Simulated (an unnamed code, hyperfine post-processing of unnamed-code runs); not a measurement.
# Hyperfine shifts in LiMnP2O7 from spin-polarised DFT, part 2 of 2

How far does Mn shift the 7Li, 31P and 17O resonances of LiMnP2O7 at 340 K?

DFT, PBEsol+U, plane-wave PAW, default files, collinear spin, scalar-relativistic.

So far. Step 2 (Saturated spin state): Spin density in the ac plane at fractional y = 0.871, with atoms of Mn and O within 0.2 Å of it.

### Step 3. One ion reversed at a time

Above the ordering point the moments are not free: their couplings set the Weiss constant, which scales every shift. Reversing one ion measures these couplings, and shows at once how much of each shift that ion sends.

The input, input.yaml:

```yaml
crystal:
  lattice:
    - [9.1840937, 0.0, 0.0]
    - [-1.01102366, 5.20735856, 0.0]
    - [-1.00679802, -1.17250635, 5.07587485]
  atoms:
    - { symbol: Mn, position: [5.62239e-05, 0.8708938212, 0.1290439038], spin: -3.4 }
    - { symbol: Mn, position: [0.5000562239, 0.8708938212, 0.1290439038], spin: 3.4 }
    - { symbol: P, position: [0.2044299685, 0.7367700267, 0.6622314334] }
    - { symbol: P, position: [0.7044299685, 0.7367700267, 0.6622314334] }
    - { symbol: P, position: [0.2955789217, 0.3378277466, 0.2633663338] }
    - { symbol: P, position: [0.7955789217, 0.3378277466, 0.2633663338] }
    - { symbol: O, position: [0.1346158213, 0.8738729976, 0.4550630289] }
    - { symbol: O, position: [0.6346158213, 0.8738729976, 0.4550630289] }
    - { symbol: O, position: [0.3652671068, 0.5451742431, 0.1261697405] }
    - { symbol: O, position: [0.8652671068, 0.5451742431, 0.1261697405] }
    - { symbol: O, position: [0.358284684, 0.923800985, 0.8240911338] }
    - { symbol: O, position: [0.858284684, 0.923800985, 0.8240911338] }
    - { symbol: O, position: [0.1417801195, 0.1757776656, 0.0762660124] }
    - { symbol: O, position: [0.6417801195, 0.1757776656, 0.0762660124] }
    - { symbol: O, position: [0.4036718859, 0.175745899, 0.3625283398] }
    - { symbol: O, position: [0.9036718859, 0.175745899, 0.3625283398] }
    - { symbol: O, position: [0.0963228759, 0.6374178127, 0.8244126585] }
    - { symbol: O, position: [0.5963228759, 0.6374178127, 0.8244126585] }
    - { symbol: O, position: [0.249909564, 0.4771194318, 0.5228102163] }
    - { symbol: O, position: [0.749909564, 0.4771194318, 0.5228102163] }
    - { symbol: Li, position: [0.5000828286, 0.2507473706, 0.7488681988] }
    - { symbol: Li, position: [1.0000828286, 0.2507473706, 0.7488681988] }
magnetization:
  spin_polarized: true
kpoints:
  mp_grid: { grid: [3, 5, 5] }
scf:
  lower_state_search: "off"
  occupations: { method: fermi_dirac, width: 0.02 }
hamiltonian:
  xc: pbesol
  hubbard: [{ species: Mn, l: d, u_eff: 3.9 }]
output:
  efg:
    contact_densities: true
    quadrupole_moments_barn: { Mn: 0.33, O: -0.02558, Li: -0.0401 }
  forces: false
```

On the command line:

```
$ dft run input.yaml --threads 4 --pin off --max-ram 16384MiB --backend cpu --events-out ev --progress --plain --runs-dir out
```

The log of the run:

```text
[a pick of lines, long numbers rounded; other set-up, energy and force rows are left out]
[...]
atom   1  Mn V_zz =    -4.187554   η = 0.0869   by run symmetry: allowed   C_q = -33.4140 MHz
[...]
atom   2  Mn V_zz =    -4.187554   η = 0.0869   by run symmetry: allowed   C_q = -33.4140 MHz
[...]
atom   3  P  V_zz =    +5.282499   η = 0.4444   by run symmetry: allowed
[...]
atom   4  P  V_zz =    +5.282499   η = 0.4444   by run symmetry: allowed
[...]
atom   5  P  V_zz =    +5.273078   η = 0.4496   by run symmetry: allowed
[...]
atom   6  P  V_zz =    +5.273078   η = 0.4496   by run symmetry: allowed
[...]
atom   7  O  V_zz =   +11.543685   η = 0.2817   by run symmetry: allowed   C_q = -7.1400 MHz
[...]
atom   8  O  V_zz =   +11.543685   η = 0.2817   by run symmetry: allowed   C_q = -7.1400 MHz
[...]
atom   9  O  V_zz =   +11.538242   η = 0.2804   by run symmetry: allowed   C_q = -7.1367 MHz
[...]
atom  12  O  V_zz =   +10.067584   η = 0.6405   by run symmetry: allowed   C_q = -6.2270 MHz
[...]
atom  13  O  V_zz =   +10.067157   η = 0.6433   by run symmetry: allowed   C_q = -6.2268 MHz
[...]
atom  14  O  V_zz =   +10.067157   η = 0.6433   by run symmetry: allowed   C_q = -6.2268 MHz
[...]
atom  15  O  V_zz =    +9.154189   η = 0.3632   by run symmetry: allowed   C_q = -5.6621 MHz
[...]
atom  16  O  V_zz =    +9.154189   η = 0.3632   by run symmetry: allowed   C_q = -5.6621 MHz
[...]
atom  17  O  V_zz =    +9.154601   η = 0.3649   by run symmetry: allowed   C_q = -5.6623 MHz
[...]
atom  18  O  V_zz =    +9.154601   η = 0.3649   by run symmetry: allowed   C_q = -5.6623 MHz
[...]
atom  19  O  V_zz =   +14.172594   η = 0.2877   by run symmetry: allowed   C_q = -8.7661 MHz
[...]
atom  20  O  V_zz =   +14.172594   η = 0.2877   by run symmetry: allowed   C_q = -8.7661 MHz
[...]
atom  21  Li V_zz =    +0.248873   η = 0.2579   by run symmetry: allowed   C_q = -0.2413 MHz
[...]
atom  22  Li V_zz =    +0.248873   η = 0.2579   by run symmetry: allowed   C_q = -0.2413 MHz
[...]
Occupation matrices written to <dir>
```

The job ended after 42 s (4 threads of Arm Neoverse V1, shared host; peak memory 1.8 GiB; 2.8 min of CPU time).

The parallel state has -18964.3004 eV at zero smearing. Each flip reverses one ion with all its periodic images. It gives an energy and, by half the change of the contact field, the share of that set of ions in each shift at 340 K (ppm; atoms of one site can get unlike shares):

```tsv
atom reversed	energy (eV)	change (meV)	Li	P	O(1)	O(2)	O(3)	O(4)	O(5)
Mn1	-18964.2874	12.9	2.5 / 239	3310 / 3330 / 4880 / 4910	-3360 / -3290 / -110 / -91	346 / 1870	338 / 1790	145 / 146 / 16200	2240 / 2250
```

In mean-field theory Θ = ΔE (S + 1) / (6 S k_B): Θ = 38 K. Couplings between an ion and its own images are missing, and in this cell images lie no farther than 1.2 times the shortest distance between magnetic ions, so couplings that may matter are lost and this Θ is not relied on. Θ = 0 is used for the shifts.

### Step 4. Cost against result

Spin transfer to the ligands hangs on how far the functional delocalises the open shell, so other levels show how much the fields depend on it.

Contact fields (T) with all moments parallel; times on 4 threads of Arm Neoverse V1, shared host. Each level takes the cutoff that its files ask for.

```tsv
level	moment (μB)	time	Li	P	O(1)	O(2)	O(3)	O(4)
PBEsol +U Mn 3.9 eV	8.00	1.8 min	0.0611	2.08	-0.856	0.561	0.539	4.13
r2SCAN +U Mn 1 eV	8.00	3.1 min	0.0555	2.23	0.247	1.07	1.05	5.10
PBEsol	8.00	80 s	0.0713	2.57	0.270	1.22	1.20	5.09
```

### Step 5. Scaling to the paramagnet

The shift is δ = B · g μB (S + 1) / (3 k_B (T − Θ)) with g = 2; at 340 K and Θ = 0 K one tesla gives 3951 ppm. The anisotropy is a sum over point dipoles on the Mn ions, scaled alike; on atoms bound to Mn, spin in their own p shell adds an anisotropy that this leaves out.

```tsv
site	nucleus	δ_iso (ppm)	with the calculated Θ	reduced anisotropy (ppm)	asymmetry
Li	7Li	241	271	-838	0.07
P	31P	8220	9240	913	0.93
O(1)	17O	-3380	-3800	4070	0.16
O(2)	17O	2220	2490	3670	0.17
O(3)	17O	2130	2390	3680	0.17
O(4)	17O	16300	18300	2100	0.16
O(5)	17O	4490	5050	505	0.48
```

The reduced anisotropy is δ_zz − δ_iso, with zz the principal value farthest from δ_iso. The Weiss constant adds its own doubt: exchange couplings from semilocal functionals with a U can miss even their sign, and a Θ lower by 100 K would lower every shift by 23 %.

7Li MAS at 9.4 T (155.6 MHz), 20 kHz, 340 K; contact and dipolar shift alone, no orbital or quadrupolar part; lines under 1.5 % of the strongest are left out. NMR lines, with heights relative to the strongest:

```tsv
position (ppm)	label	intensity
-658.7	Li -7	4.3
-530.1	Li -6	12
-401.5	Li -5	22
-273.0	Li -4	36
-144.4	Li -3	23
-15.8	Li -2	37
112.8	Li -1	26
241.3	Li centre	29
369.9	Li +1	57
498.5	Li +2	100
627.0	Li +3	66
755.6	Li +4	15
884.2	Li +5	3.3
```

31P MAS at 9.4 T (162.2 MHz), 20 kHz, 340 K; contact and dipolar shift alone, no orbital or quadrupolar part; lines under 1.5 % of the strongest are left out. Lines of the NMR spectrum (strongest = 100):

```tsv
position (ppm)	label	intensity
7109.6	P -9	1.8
7232.9	P -8	6.0
7356.2	P -7	17
7479.6	P -6	37
7602.9	P -5	60
7726.2	P -4	70
7849.6	P -3	47
7972.9	P -2	72
8096.2	P -1	96
8219.5	P centre	100
8342.9	P +1	87
8466.2	P +2	62
8589.5	P +3	44
8712.9	P +4	65
8836.2	P +5	59
8959.5	P +6	41
9082.9	P +7	20
9206.2	P +8	7.7
9329.5	P +9	2.4
```

### Step 6. Outcome

```json
{"spin of Mn": "2.00", "Weiss constant, mean field (rough, not used)": "38 K", "7Li contact shift at 340 K, Θ = 0 K": "241 ppm", "31P contact shift at 340 K, Θ = 0 K": "8220 ppm", "17O contact shift at 340 K, Θ = 0 K": "-3380, 2220, 2130, 16300, 4490 ppm"}
```

What this shows: At 340 K the Mn moments shift 7Li on Li by 241 ppm, 31P on P by 8220 ppm, 17O on O(1) by -3380 ppm, 17O on O(2) by 2220 ppm, 17O on O(3) by 2130 ppm and 17O on O(4) by 16300 ppm, scaled with a pure Curie law. No measured Weiss constant is at hand, and the one from single flips is too rough to scale with, so the shifts are given for a pure Curie law; each 30 K of Θ would move them by about 9 %. The calculated Θ of 38 K would multiply them by 1.12. Over the levels shown that keep the moment, the field at Li runs from 0.0555 T (r2SCAN +U Mn 1 eV) to 0.0713 T (PBEsol); among the sites in the table it changes sign at O(1). On O(1) the levels differ even in sign, so neither size nor sign of that shift is settled. 1 further run of this session (trial settings, or flips that did not finish) is not shown. All this holds only well above the ordering temperature and the strongest exchange, neither of which is computed. The orbital (chemical) shift and the pseudocontact shift from g anisotropy are not included. For anions bound to the magnetic ion the point-dipole anisotropy lacks the spin in their own p orbitals, and their lines are broad and relax fast. On O(2) and O(3) total and valence fields differ by over a quarter of the total (by up to 0.87 times the total); that core part hangs on the functional and on the program's treatment of the cores, and where it exceeds the total neither size nor sign of the shift is settled. The dipole sum is for a spherical crystallite; bulk susceptibility, which broadens real lines, and quadrupolar couplings are left out.

[Logs are printed without paths, hosts, clocks, repeated set-up lines and the standing remarks that a program may print on its own settings, such as how far it seeks lower states.]

[Hosts, paths, dates, database ids (printed as entryN), source tags and the programs' standing remarks are cut or masked in the printed files.]
